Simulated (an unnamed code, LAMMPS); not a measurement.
**What do other settings change for amorphous 43Bi2O3-57BaO (mol %) (99 atoms)?**

Density of this cell: 7.12 g/cm³. The cell holds 99 atoms: 26 Bi, 17 Ba and 56 O. Its edges and angles: a = 12.642 Å, b = 12.642 Å, c = 12.642 Å, α = 90.0°, β = 90.0°, γ = 90.0°. 99 atoms (26 Gd, 17 Ba, 56 O) placed at random at 6.38 g/cm³, melted at 5000 K for 10 ps at fixed volume with the Morse and Coulomb pair potential with partial charges (Pedone, Malavasi, Menziani, Cormack and Segre, J. Phys. Chem. B 110, 11780 (2006)). Quenched from 5000 K to 300 K at 50 K/ps and fixed volume, held 5 ps, then minimised at fixed cell. Then Gd was replaced by Bi and the cell scaled by 1.02 (the potential has no terms for the new elements, so the cell is a start for a DFT relaxation).

Geometry: as in the input.

Reference run: Kohn-Sham DFT, PBE, PAW (set soft_2), plane waves (unnamed code), cutoff 420 eV, Γ point, fermi-dirac smearing of 0.025 eV.

| Property | Result |
| --- | --- |
| r.m.s. force component | 0.4663 eV/Å |
| pressure | -0.6229 GPa |
| gap (highest filled to lowest empty level) | 1.497 eV |
| SCF cycles | 12 |
| time | 6.2 min on 4 threads of Arm Neoverse N1, shared host |

**Question.** The same geometry is run again with each of these changes. How far do the results move, and how long does each run take?
- spin polarised
- accuracy high
- dispersion D3(BJ)
- cutoff 300 eV
- cutoff 200 eV
- functional BLYP

Differences are against the plane-wave reference (Kohn-Sham DFT, PBE, PAW (set soft_2), plane waves), whose r.m.s. force component is 0.466 eV/Å. Energies are set beside the reference only for runs with its functional, potentials and electron count. The program adds a Pulay correction for the finite basis to its stress, so pressure follows the cutoff otherwise than in a code without one. Times are for 4 threads of Arm Neoverse N1, shared host. The reference's time includes Bader charges, ELF and grids, which some other runs skip.

| run | Δ force, r.m.s. (meV/Å) | share of r.m.s. force (%) | Δ energy (meV/atom) | Δ pressure (GPa) | Δ gap (eV) | cycles | time | host memory (GiB) |
| --- | --- | --- | --- | --- | --- | --- | --- | --- |
| reference | - | - | - | - | - | 12 | 6.2 min | 3.1 |
| spin polarised § | 0.014 | 0.003 | 0 | 0 | 0 | 25 | 3.4 min | 4.9 |
| accuracy high | 0.011 | 0.0025 | 0 | 0 | 0 | 16 | 2 min | 3.2 |
| dispersion D3(BJ) | 7.09 | 1.52 | - | -1.71 | 0 | 12 | 97 s | 3.1 |
| cutoff 300 eV | 19.6 | 4.20 | 273 | 0.0885 | 4.0e-4 | 13 | 66 s | 2.0 |
| cutoff 200 eV | 304 | 65.3 | 5730 | -3.01 | 0.103 | 13 | 48 s | 1.3 |
| functional BLYP | 63.5 | 13.6 | - | 3.15 | 0.0602 | 12 | 1.7 min | 3.1 |

§ No starting moments were typed, so this run doesn't test for magnetism.

Among the changes of functional, dispersion, potentials or spin set against this reference that can be judged, functional BLYP moves the forces most, by 64 meV/Å r.m.s. (14 %). Left aside here: spin polarised (0.014 meV/Å). Among numerical settings the force difference runs from 0.011 meV/Å (accuracy high) to 304 meV/Å (cutoff 200 eV). 

[Hosts, paths, dates, database ids (printed as entryN), source tags and the programs' standing remarks are cut or masked in the printed files.]
